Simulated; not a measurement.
# Muon sites in NaCl

Aim: the sites at which an implanted muon comes to rest in NaCl, and what a muon-spin experiment would see there. The muon is a hydrogen atom in the runs.

Program: an electronic-structure code. Level of theory: DFT, PBE, plane-wave PAW, PAW set soft_2, spin-polarised where the cell is neutral, scalar-relativistic. Results are calculated unless marked as measured.

The database entry behind the starting cell differs from later determinations by our own check (an axis about 0.4 % short against later determinations), so it need not match the best structure at ambient conditions.

**1. The starting structure**

The cell holds 17 atoms: 8 Cl, 8 Na and 1 H. Cell: a = 7.948 Å, b = 7.948 Å, c = 7.948 Å, α = 60.0°, β = 60.0°, γ = 60.0°. It derives from NaCl. Nearest the centre at fractional (0.127, 0.130, 0.139): H17 at 0.00 Å, Cl1 at 2.29 Å, Na10 at 2.34 Å, Na11 at 2.40 Å, Na13 at 2.43 Å, Cl5 at 2.45 Å, Cl3 at 2.47 Å, Cl2 at 2.53 Å. The cell carries charge +1.

**2. Start at (0.127, 0.130, 0.139), cell charge +1**

The muon is put into a void, 2.29 Å from the nearest atom. The cell has one electron fewer, as for a bare positive muon.

Input file input.yaml:

```yaml
crystal:
  lattice:
    - [0.0, 5.62, 5.62]
    - [5.62, 0.0, 5.62]
    - [5.62, 5.62, 0.0]
  atoms:
    - { symbol: Cl, position: [0.25, 0.25, 0.25] }
    - { symbol: Cl, position: [0.25, 0.25, 0.75] }
    - { symbol: Cl, position: [0.25, 0.75, 0.25] }
    - { symbol: Cl, position: [0.25, 0.75, 0.75] }
    - { symbol: Cl, position: [0.75, 0.25, 0.25] }
    - { symbol: Cl, position: [0.75, 0.25, 0.75] }
    - { symbol: Cl, position: [0.75, 0.75, 0.25] }
    - { symbol: Cl, position: [0.75, 0.75, 0.75] }
    - { symbol: Na, position: [0.0, 0.0, 0.0] }
    - { symbol: Na, position: [0.0, 0.0, 0.5] }
    - { symbol: Na, position: [0.0, 0.5, 0.0] }
    - { symbol: Na, position: [0.0, 0.5, 0.5] }
    - { symbol: Na, position: [0.5, 0.0, 0.0] }
    - { symbol: Na, position: [0.5, 0.0, 0.5] }
    - { symbol: Na, position: [0.5, 0.5, 0.0] }
    - { symbol: Na, position: [0.5, 0.5, 0.5] }
    - { symbol: H, position: [0.12687, 0.13043, 0.13933] }
total_charge: 1
kpoints:
  mp_grid: { grid: [2, 2, 2] }
scf:
  lower_state_search: "off"
  occupations: { method: fermi_dirac, width: 0.02 }
hamiltonian:
  xc: pbe
output:
  efg:
    contact_densities: true
    quadrupole_moments_barn: { Cl: -0.08112, Na: 0.104 }
  forces: true
# [... lines on directions and stored grids left out ...]
relax:
  f_tol: 0.03
  max_steps: 35
```

Command:

```
$ dft run input.yaml --threads 4 --pin off --max-ram 8192MiB --backend cpu --events-out ev --progress --plain --runs-dir out
```

Numbers of over 12 decimals in the logs are rounded to 6 here.

Log:

```text
Engine: dft, x86_64-unknown-linux-gnu
Pseudopotentials: kind: paw
Pseudopotential: Cl, paw, valence charge 7, recommended cutoff 420 eV (normal), Cl.paw
Pseudopotential: Na, paw, valence charge 9, recommended cutoff 420 eV (normal), Na.paw
Pseudopotential: H, paw, valence charge 1, recommended cutoff 420 eV (normal), H.paw
Functional definition: PBE
  parameter kappa = 0.804
  parameter beta = 0.066725
  exchange = pbe_x(kappa = kappa, mu = beta*pi^2/3)
  correlation = pbe_c(beta = beta)
Crystal: 17 atoms, lattice volume = 355.009 Å³
Basis set: ecut = 420 eV, 6879 PW (Γ), exchange–correlation on 108×108×108 points (8 copies of the dense FFT grid, shifted against one another)
Bands: 81, of which v1, the nominal top of the filled ones, is band 64 counted from 1 (63 counted from 0)
Symmetry: 1 space group operations
Space group: P1 (ITA 1), of the structure as read, at distance tolerance 7.1e-5 Å
k-points: 8
Non-local potential: Cl, projectors of the file, l = 0: 2, l = 1: 2, l = 2: 2
Non-local potential: Na, projectors of the file, l = 0: 3, l = 1: 2, l = 2: 1
Non-local potential: H, projectors of the file, l = 0: 2, l = 1: 1
PAW form: soft (Blöchl's): semilocal exchange-correlation on the pseudo side does not see the compensation charge
PAW one-centre angular grid: Cl, 110 points (default); XC on 64 Gauss nodes
PAW one-centre angular grid: Na, 110 points (default); XC on 64 Gauss nodes
PAW one-centre angular grid: H, 110 points (default); XC on 64 Gauss nodes
Initial density: superposition of atomic densities (neutral atoms scaled as one to the charged cell's electrons: chi_scale 0, normalization atom), corrected by the library's trained network
Initial wavefunctions: pseudopotential atomic-orbital guess
Functional: x = pbe(κ = 0.804, μ = 0.219515), c = pbe(β = 0.066725)
SCF iter   1: F=—  HF=-20573.565100 eV  |F-HF|=—  |Δ(HF+E_count)|=         —  Δρ=2.34e-2  dr2=2.88e0  ethr=1.77e-3  ⟨swp⟩=7.4  Hψ=2426  notcnv=0  defer=11
preconditioner: auto → Resta (q_TF=auto, 2.302 Å⁻¹)  ε∞=2.7  [insulator: Δε(μ)=2.506 eV  Ē_g=12.205 eV  σ=0.020 eV  W_gap=1.00  n_scr=64 (ndim 8)  ℏωp=15.8 eV  f_vac=0.030  D(μ)=0.00/eV (n_scr^D=0)  ε∞_Penn≈2.7]
SCF iter   2: F=—  HF=-20572.611731 eV  |F-HF|=—  |Δ(HF+E_count)|=   9.53e-1  Δρ=7.66e-3  dr2=4.43e-1  ethr=1.77e-3  ⟨swp⟩=3.0  Hψ=1048  notcnv=0  defer=74
SCF iter   3: F=—  HF=-20572.419924 eV  |F-HF|=—  |Δ(HF+E_count)|=   1.92e-1  Δρ=2.55e-3  dr2=6.05e-2  ethr=3.46e-4  ⟨swp⟩=3.2  Hψ=1044  notcnv=0  defer=74
SCF iter   4: F=—  HF=-20572.393386 eV  |F-HF|=—  |Δ(HF+E_count)|=   2.65e-2  Δρ=7.99e-4  dr2=5.85e-3  ethr=4.73e-5  ⟨swp⟩=3.8  Hψ=952  notcnv=0  defer=74
[...]
NSCF: frozen V_eff on 8 k-points
[...]
SCF converged after 3 iterations
Free energy (F): -20574.619891 eV
Harris-Foulkes:  -20574.619891 eV  (|F-HF|=1.36e-9)
Internal energy: -20574.619891 eV  (E = F + TS)
E sigma→0 (E₀):  -20574.619891 eV
Fermi energy:    3.742025 eV
[...]
--- Forces (eV/Å), atoms counted from 1 ---
  atom   1  Cl     0.00107556     0.00940733     0.00890326
  atom   2  Cl    -0.00056597     0.00012593    -0.00027314
  atom   3  Cl    -0.00084208    -0.00016855    -0.00004049
  atom   4  Cl    -0.00035386     0.00043761     0.00039328
  atom   5  Cl     0.00011640    -0.00973911    -0.00999713
  atom   6  Cl    -0.00091663    -0.00043634     0.00025025
  atom   7  Cl    -0.00074090     0.00026527    -0.00049651
  atom   8  Cl     0.00058034     0.00098719     0.00096115
[...]
atom  14  Na    -0.00003074    -0.00156247     0.00096261
  atom  15  Na    -0.00046738     0.00050755    -0.00082913
  atom  16  Na     0.00189196     0.00003607    -0.00023183
  atom  17  H     -0.00094559    -0.00115400    -0.00128469
  max |Σ_I F_I| component: 4.23e-5 eV/Å
--- PAW observables at the nuclei: V_zz in 10²¹ V/m², potentials from the cell's mean, atoms counted from 1 ---
[...]
atom  16  Na V_zz =    +0.288394   η = 0.1224   by run symmetry: allowed   C_q = +0.7252 MHz
            electrostatic potential = -975.741496 V   contact ρ = 5904.198930 e/Å³
  atom  17  H  V_zz =    +0.418940   η = 0.7136   by run symmetry: allowed
            electrostatic potential = -33.224417 V   contact ρ = 2.165004 e/Å³
--- Band table (eV; the first three rows and the last of 8) ---
  k-point 0: bands = [... 60 lower, 1.3103, 1.3117, 1.3633, 1.3830, 6.0887, 7.2390, 8.5769, 8.5869, ... 13 higher]
  k-point 1: bands = [... 60 lower, 1.0644, 1.2536, 1.2926, 1.3265, 6.5265, 7.9690, 8.3677, 9.0173, ... 13 higher]
  k-point 2: bands = [... 60 lower, 1.0641, 1.2538, 1.2925, 1.3267, 6.5266, 7.9689, 8.3674, 9.0177, ... 13 higher]
  k-point 7: bands = [... 60 lower, 1.1392, 1.1561, 1.3206, 1.3254, 7.7355, 7.7706, 8.0008, 9.1924, ... 13 higher]
--- Relaxed structure (11 steps of the walk, 11 accepted, 0 SCFs on fresh bases) ---
  F+E_penalty+E_count = -20574.61989089 eV   max|allowed force component| = 1.000e-2 eV/Å
  atoms:
    - { symbol: Cl, position: [0.205720, 0.242925, 0.243426] }
    - { symbol: Cl, position: [0.262012, 0.248933, 0.728445] }
    - { symbol: Cl, position: [0.261924, 0.728069, 0.249499] }
    - { symbol: Cl, position: [0.268339, 0.743006, 0.743578] }
    - { symbol: Cl, position: [0.809590, 0.243033, 0.243565] }
    - { symbol: Cl, position: [0.752894, 0.237053, 0.758545] }
    - { symbol: Cl, position: [0.752958, 0.757984, 0.237483] }
    - { symbol: Cl, position: [0.746242, 0.742870, 0.743442] }
    - { symbol: Na, position: [0.021358, -0.011890, -0.011383] }
    - { symbol: Na, position: [0.00727272, -0.051470, 0.537926] }
    - { symbol: Na, position: [0.00742492, 0.537198, -0.051071] }
    - { symbol: Na, position: [-0.00657034, 0.498001, 0.498447] }
    - { symbol: Na, position: [0.503617, -0.012191, -0.011703] }
    - { symbol: Na, position: [0.507395, -0.015130, 0.501534] }
    - { symbol: Na, position: [0.507289, 0.501006, -0.014417] }
    - { symbol: Na, position: [0.511540, 0.497993, 0.498448] }
    - { symbol: H, position: [0.00786638, 0.243039, 0.243566] }
```

Elapsed: 22 s, on 4 threads of Intel Xeon Platinum 8559C (Emerald Rapids), shared host; peak memory 1 GiB.

Relaxation path:

| step | energy less that of the first step (eV) | largest force component (eV/Å) |
| --- | --- | --- |
| 1 | 0.0000 | 0.6892 |
| 2 | -0.7429 | 0.6463 |
| 3 | -1.2771 | 1.0034 |
| 4 | -1.6073 | 1.1319 |
| 5 | -1.9301 | 0.5578 |
| 6 | -2.0493 | 0.2904 |
| 7 | -2.1182 | 0.3379 |
| 8 | -2.1886 | 0.1607 |
| 9 | -2.2247 | 0.1141 |
| 10 | -2.2275 | 0.0101 |
| 11 | -2.2275 | 0.0100 |

The atoms that moved most (Å):

| atom | dx | dy | dz | length |
| --- | --- | --- | --- | --- |
| H17 | 1.219 | -0.083 | -0.036 | 1.222 |
| Cl5 | -0.075 | 0.299 | 0.296 | 0.427 |
| Cl1 | -0.077 | -0.286 | -0.289 | 0.413 |
| Na10 | -0.076 | 0.254 | -0.248 | 0.363 |
| Na11 | -0.078 | -0.245 | 0.251 | 0.359 |
| Cl3 | -0.126 | 0.064 | -0.056 | 0.152 |
| Na9 | -0.131 | 0.056 | 0.053 | 0.152 |
| Cl2 | -0.127 | -0.054 | 0.062 | 0.151 |

Final coordinates:

```
Cl Na H
1.0
     0.00000    5.62000    5.62000
     5.62000    0.00000    5.62000
     5.62000    5.62000    0.00000
Cl Na H
8 8 1
Direct
  0.20572 0.24292 0.24343
  0.26201 0.24893 0.72845
  0.26192 0.72807 0.24950
  0.26834 0.74301 0.74358
  0.80959 0.24303 0.24356
  0.75289 0.23705 0.75855
  0.75296 0.75798 0.23748
  0.74624 0.74287 0.74344
  0.02136 0.98811 0.98862
  0.00727 0.94853 0.53793
  0.00742 0.53720 0.94893
  0.99343 0.49800 0.49845
  0.50362 0.98781 0.98830
  0.50740 0.98487 0.50153
  0.50729 0.50101 0.98558
  0.51154 0.49799 0.49845
  0.00787 0.24304 0.24357
```

Nearest to the muon at the end: Cl 1.57 Å, Cl 1.58 Å, Na 2.34 Å, Na 2.34 Å, Na 3.44 Å, Na 3.45 Å. The second moment of the nuclear dipoles gives a zero-field width Δ of 0.183 μs⁻¹.

**3. Start at (0.127, 0.130, 0.139), neutral cell**

The muon is put into a void, 2.29 Å from the nearest atom. The cell keeps the electron, as for muonium.

Edit input.yaml of step 2 so:

```diff
@@ -22,4 +22,5 @@
     - { symbol: Na, position: [0.5, 0.5, 0.5] }
-    - { symbol: H, position: [0.12687, 0.13043, 0.13933] }
-total_charge: 1
+    - { symbol: H, position: [0.12687, 0.13043, 0.13933], spin: 0.8 }
+magnetization:
+  spin_polarized: true
 kpoints:
```

Log:

```text
[...]
Crystal: 17 atoms, lattice volume = 355.009 Å³
Basis set: ecut = 420 eV, 6879 PW (Γ), exchange–correlation on 108×108×108 points (8 copies of the dense FFT grid, shifted against one another)
Bands: 82, of which v1, the nominal top of the filled ones, is band 65 counted from 1 (64 counted from 0)
Symmetry: 1 space group operations
[...]
k-points: 8
[...]
Starting moments: Σ|m| = 0.8 μB on 1 of 17 sites
[...]
SCF iter   1: F=—  HF=-20577.190493 eV  |F-HF|=—  |Δ(HF+E_count)|=         —  Δρ=3.52e-2 (↑3.46e-2 ↓3.52e-2)  dr2=1.52e1  dr2_m=2.31e-2  M=1.000 μB ∫|m|=1.013 μB  β_m=1.00  ethr=3.10e-3  ⟨swp⟩=6.1  Hψ=4835  notcnv=0  defer=18
[...]
spin=Collinear: Resta preconditioning applied to the charge; magnetization (m = ρ↑ − ρ↓) channel mixes plain (no charge-response kernel on spin).
[...]
atoms:
    - { symbol: Cl, position: [0.254518, 0.254588, 0.254759] }
    - { symbol: Cl, position: [0.253721, 0.253823, 0.739258] }
    - { symbol: Cl, position: [0.253977, 0.738226, 0.254310] }
    - { symbol: Cl, position: [0.248953, 0.750602, 0.750964] }
    - { symbol: Cl, position: [0.737858, 0.254161, 0.254391] }
    - { symbol: Cl, position: [0.750434, 0.249153, 0.750942] }
    - { symbol: Cl, position: [0.750358, 0.750503, 0.249720] }
    - { symbol: Cl, position: [0.750399, 0.750554, 0.750929] }
    - { symbol: Na, position: [0.00090114, 0.00107222, 0.00157606] }
    - { symbol: Na, position: [0.000235519, 0.000374549, 0.499456] }
    - { symbol: Na, position: [0.000285852, 0.498894, 0.000873484] }
    - { symbol: Na, position: [-0.00391179, 0.501629, 0.502257] }
    - { symbol: Na, position: [0.498637, 0.000473435, 0.000921266] }
    - { symbol: Na, position: [0.501452, -0.0038485, 0.502320] }
    - { symbol: Na, position: [0.501625, 0.501865, -0.00371638] }
    - { symbol: Na, position: [0.501067, 0.501302, 0.501923] }
    - { symbol: H, position: [0.126360, 0.127057, 0.128448] }
[key lines of the parts left out:]
SCF converged after 2 iterations
Magnetization: 1.0000 μB (65.0000 up, 64.0000 down)
Free energy (F): -20569.670605 eV
Fermi energy:    3.858693 eV
```

Run time: 21 s. Hardware: 4 threads; peak memory 1.2 GiB; 73 s of CPU time.

Step by step:

| step | energy less that of the first step (eV) | largest force component (eV/Å) |
| --- | --- | --- |
| 1 | 0.0000 | 0.2704 |
| 2 | -0.0330 | 0.1364 |
| 3 | -0.0651 | 0.0186 |
| 4 | -0.0651 | 0.0187 |

The atoms that moved most (Å):

| atom | dx | dy | dz | length |
| --- | --- | --- | --- | --- |
| H17 | -0.080 | -0.064 | -0.022 | 0.105 |
| Cl1 | 0.053 | 0.052 | 0.051 | 0.090 |
| Cl5 | 0.048 | -0.044 | -0.045 | 0.079 |
| Cl3 | -0.042 | 0.047 | -0.044 | 0.076 |
| Cl2 | -0.039 | -0.039 | 0.042 | 0.070 |
| Na16 | 0.018 | 0.017 | 0.013 | 0.028 |
| Na12 | 0.022 | -0.009 | -0.013 | 0.027 |
| Na14 | -0.009 | 0.021 | -0.013 | 0.027 |

The relaxed structure:

```cif
data_structure
_symmetry_space_group_name_H-M 'P 1'
_symmetry_Int_Tables_number 1
_cell_length_a 7.9479
_cell_length_b 7.9479
_cell_length_c 7.9479
_cell_angle_alpha 60.000
_cell_angle_beta 60.000
_cell_angle_gamma 60.000
_cell_volume 355.01
loop_
_atom_site_label
_atom_site_type_symbol
_atom_site_fract_x
_atom_site_fract_y
_atom_site_fract_z
_atom_site_occupancy
Cl1 Cl 0.25452 0.25459 0.25476 1
Cl2 Cl 0.25372 0.25382 0.73926 1
Cl3 Cl 0.25398 0.73823 0.25431 1
Cl4 Cl 0.24895 0.75060 0.75096 1
Cl5 Cl 0.73786 0.25416 0.25439 1
Cl6 Cl 0.75043 0.24915 0.75094 1
Cl7 Cl 0.75036 0.75050 0.24972 1
Cl8 Cl 0.75040 0.75055 0.75093 1
Na9 Na 0.00090 0.00107 0.00158 1
Na10 Na 0.00024 0.00037 0.49946 1
Na11 Na 0.00029 0.49889 0.00087 1
Na12 Na 0.99609 0.50163 0.50226 1
Na13 Na 0.49864 0.00047 0.00092 1
Na14 Na 0.50145 0.99615 0.50232 1
Na15 Na 0.50163 0.50187 0.99628 1
Na16 Na 0.50107 0.50130 0.50192 1
H17 H 0.12636 0.12706 0.12845 1
```

Nearest to the muon at the end: Na 2.41 Å, Na 2.41 Å, Na 2.42 Å, Na 2.46 Å, Cl 2.48 Å, Cl 2.52 Å. The cell keeps 1.00 μB; muon coupling A_iso 4024 MHz.

**4. Start at (0.323, 0.389, 0.256), cell charge +1**

The muon is put 1.51 Å from its nearest atom, a rough guess at a bonding site. The cell has one electron fewer, as for a bare positive muon.

Edit input.yaml of step 3 so:

```diff
@@ -22,5 +22,4 @@
     - { symbol: Na, position: [0.5, 0.5, 0.5] }
-    - { symbol: H, position: [0.12687, 0.13043, 0.13933], spin: 0.8 }
-magnetization:
-  spin_polarized: true
+    - { symbol: H, position: [0.32281, 0.38938, 0.25623] }
+total_charge: 1
 kpoints:
@@ -37,3 +36,2 @@
   forces: true
-# [... lines on directions and stored grids left out ...]
 relax:
```

Log:

```text
[...]
Crystal: 17 atoms, lattice volume = 355.009 Å³
Basis set: ecut = 420 eV, 6879 PW (Γ), exchange–correlation on 108×108×108 points (8 copies of the dense FFT grid, shifted against one another)
Bands: 81, of which v1, the nominal top of the filled ones, is band 64 counted from 1 (63 counted from 0)
Symmetry: 1 space group operations
[...]
k-points: 8
[...]
SCF iter   1: F=—  HF=-20574.011079 eV  |F-HF|=—  |Δ(HF+E_count)|=         —  Δρ=1.78e-2  dr2=1.35e0  ethr=1.77e-3  ⟨swp⟩=6.4  Hψ=2445  notcnv=0  defer=13
[...]
SCF iter   6: F=-20573.336829 eV  HF=-20573.336824 eV  |F-HF|=5.07e-6  |Δ(HF+E_count)|=   1.98e-5  Δρ=3.61e-5  dr2=5.60e-6  ethr=1.76e-8  ⟨swp⟩=4.0  Hψ=1960  notcnv=0
SCF 1 converged in 6 iterations: F = -20573.336829 eV  dr2 = 5.60e-6
[...]
F+E_penalty+E_count = -20574.61992988 eV   max|allowed force component| = 1.131e-3 eV/Å
  atoms:
    - { symbol: Cl, position: [0.254273, 0.295334, 0.250383] }
    - { symbol: Cl, position: [0.248306, 0.239002, 0.765313] }
    - { symbol: Cl, position: [0.254289, 0.691544, 0.250399] }
    - { symbol: Cl, position: [0.260275, 0.747973, 0.735408] }
    - { symbol: Cl, position: [0.769192, 0.239050, 0.244342] }
    - { symbol: Cl, position: [0.754299, 0.232294, 0.750378] }
    - { symbol: Cl, position: [0.739374, 0.747929, 0.256394] }
    - { symbol: Cl, position: [0.754300, 0.754710, 0.750370] }
    - { symbol: Na, position: [-0.000780838, -0.010505, -0.00466537] }
    - { symbol: Na, position: [-0.00363733, -0.00643923, 0.508228] }
    - { symbol: Na, position: [-0.000779238, 0.507589, -0.00466792] }
    - { symbol: Na, position: [-0.040321, 0.493471, 0.545052] }
    - { symbol: Na, position: [0.512215, -0.006499, -0.007523] }
    - { symbol: Na, position: [0.509345, -0.00246747, 0.505392] }
    - { symbol: Na, position: [0.548815, 0.493627, -0.044390] }
    - { symbol: Na, position: [0.509351, 0.479372, 0.505404] }
    - { symbol: H, position: [0.254295, 0.493397, 0.250411] }
[key lines of the parts left out:]
SCF converged after 4 iterations
Free energy (F): -20574.619930 eV
Fermi energy:    3.740791 eV
```

The job ended after 16 s (4 threads; peak memory 1 GiB; 54 s of CPU time).

Step by step:

| step | energy less that of the first step (eV) | largest force component (eV/Å) |
| --- | --- | --- |
| 1 | 0.0000 | 2.5983 |
| 2 | -0.8554 | 1.4163 |
| 3 | -1.0729 | 0.6083 |
| 4 | -1.1476 | 0.3897 |
| 5 | -1.2272 | 0.2246 |
| 6 | -1.2819 | 0.0794 |
| 7 | -1.2829 | 0.0363 |
| 8 | -1.2831 | 0.0011 |

The atoms that moved most (Å):

| atom | dx | dy | dz | length |
| --- | --- | --- | --- | --- |
| H17 | 0.552 | -0.418 | 0.200 | 0.720 |
| Cl3 | -0.326 | 0.026 | -0.304 | 0.447 |
| Cl1 | 0.257 | 0.026 | 0.279 | 0.380 |
| Na15 | -0.285 | 0.025 | 0.239 | 0.373 |
| Na12 | 0.217 | 0.027 | -0.263 | 0.342 |
| Na16 | -0.086 | 0.083 | -0.063 | 0.135 |
| Cl5 | -0.093 | 0.076 | 0.046 | 0.129 |
| Cl6 | -0.097 | 0.026 | -0.075 | 0.126 |

The relaxed structure:

```cif
data_structure
_symmetry_space_group_name_H-M 'P 1'
_symmetry_Int_Tables_number 1
_cell_length_a 7.9479
_cell_length_b 7.9479
_cell_length_c 7.9479
_cell_angle_alpha 60.000
_cell_angle_beta 60.000
_cell_angle_gamma 60.000
_cell_volume 355.01
loop_
_atom_site_label
_atom_site_type_symbol
_atom_site_fract_x
_atom_site_fract_y
_atom_site_fract_z
_atom_site_occupancy
Cl1 Cl 0.25427 0.29533 0.25038 1
Cl2 Cl 0.24831 0.23900 0.76531 1
Cl3 Cl 0.25429 0.69154 0.25040 1
Cl4 Cl 0.26028 0.74797 0.73541 1
Cl5 Cl 0.76919 0.23905 0.24434 1
Cl6 Cl 0.75430 0.23229 0.75038 1
Cl7 Cl 0.73937 0.74793 0.25639 1
Cl8 Cl 0.75430 0.75471 0.75037 1
Na9 Na 0.99922 0.98949 0.99533 1
Na10 Na 0.99636 0.99356 0.50823 1
Na11 Na 0.99922 0.50759 0.99533 1
Na12 Na 0.95968 0.49347 0.54505 1
Na13 Na 0.51221 0.99350 0.99248 1
Na14 Na 0.50934 0.99753 0.50539 1
Na15 Na 0.54882 0.49363 0.95561 1
Na16 Na 0.50935 0.47937 0.50540 1
H17 H 0.25430 0.49340 0.25041 1
```

Nearest to the muon at the end: Cl 1.57 Å, Cl 1.57 Å, Na 2.34 Å, Na 2.34 Å, Na 3.45 Å, Na 3.45 Å. The second moment of the nuclear dipoles gives a zero-field width Δ of 0.183 μs⁻¹.

[end of part 1 of 2]

[Logs are printed without paths, hosts, clocks, repeated set-up lines and the standing remarks that a program may print on its own settings, such as how far it seeks lower states.]

[Hosts, paths, dates, database ids (printed as entryN), source tags and the programs' standing remarks are cut or masked in the printed files.]
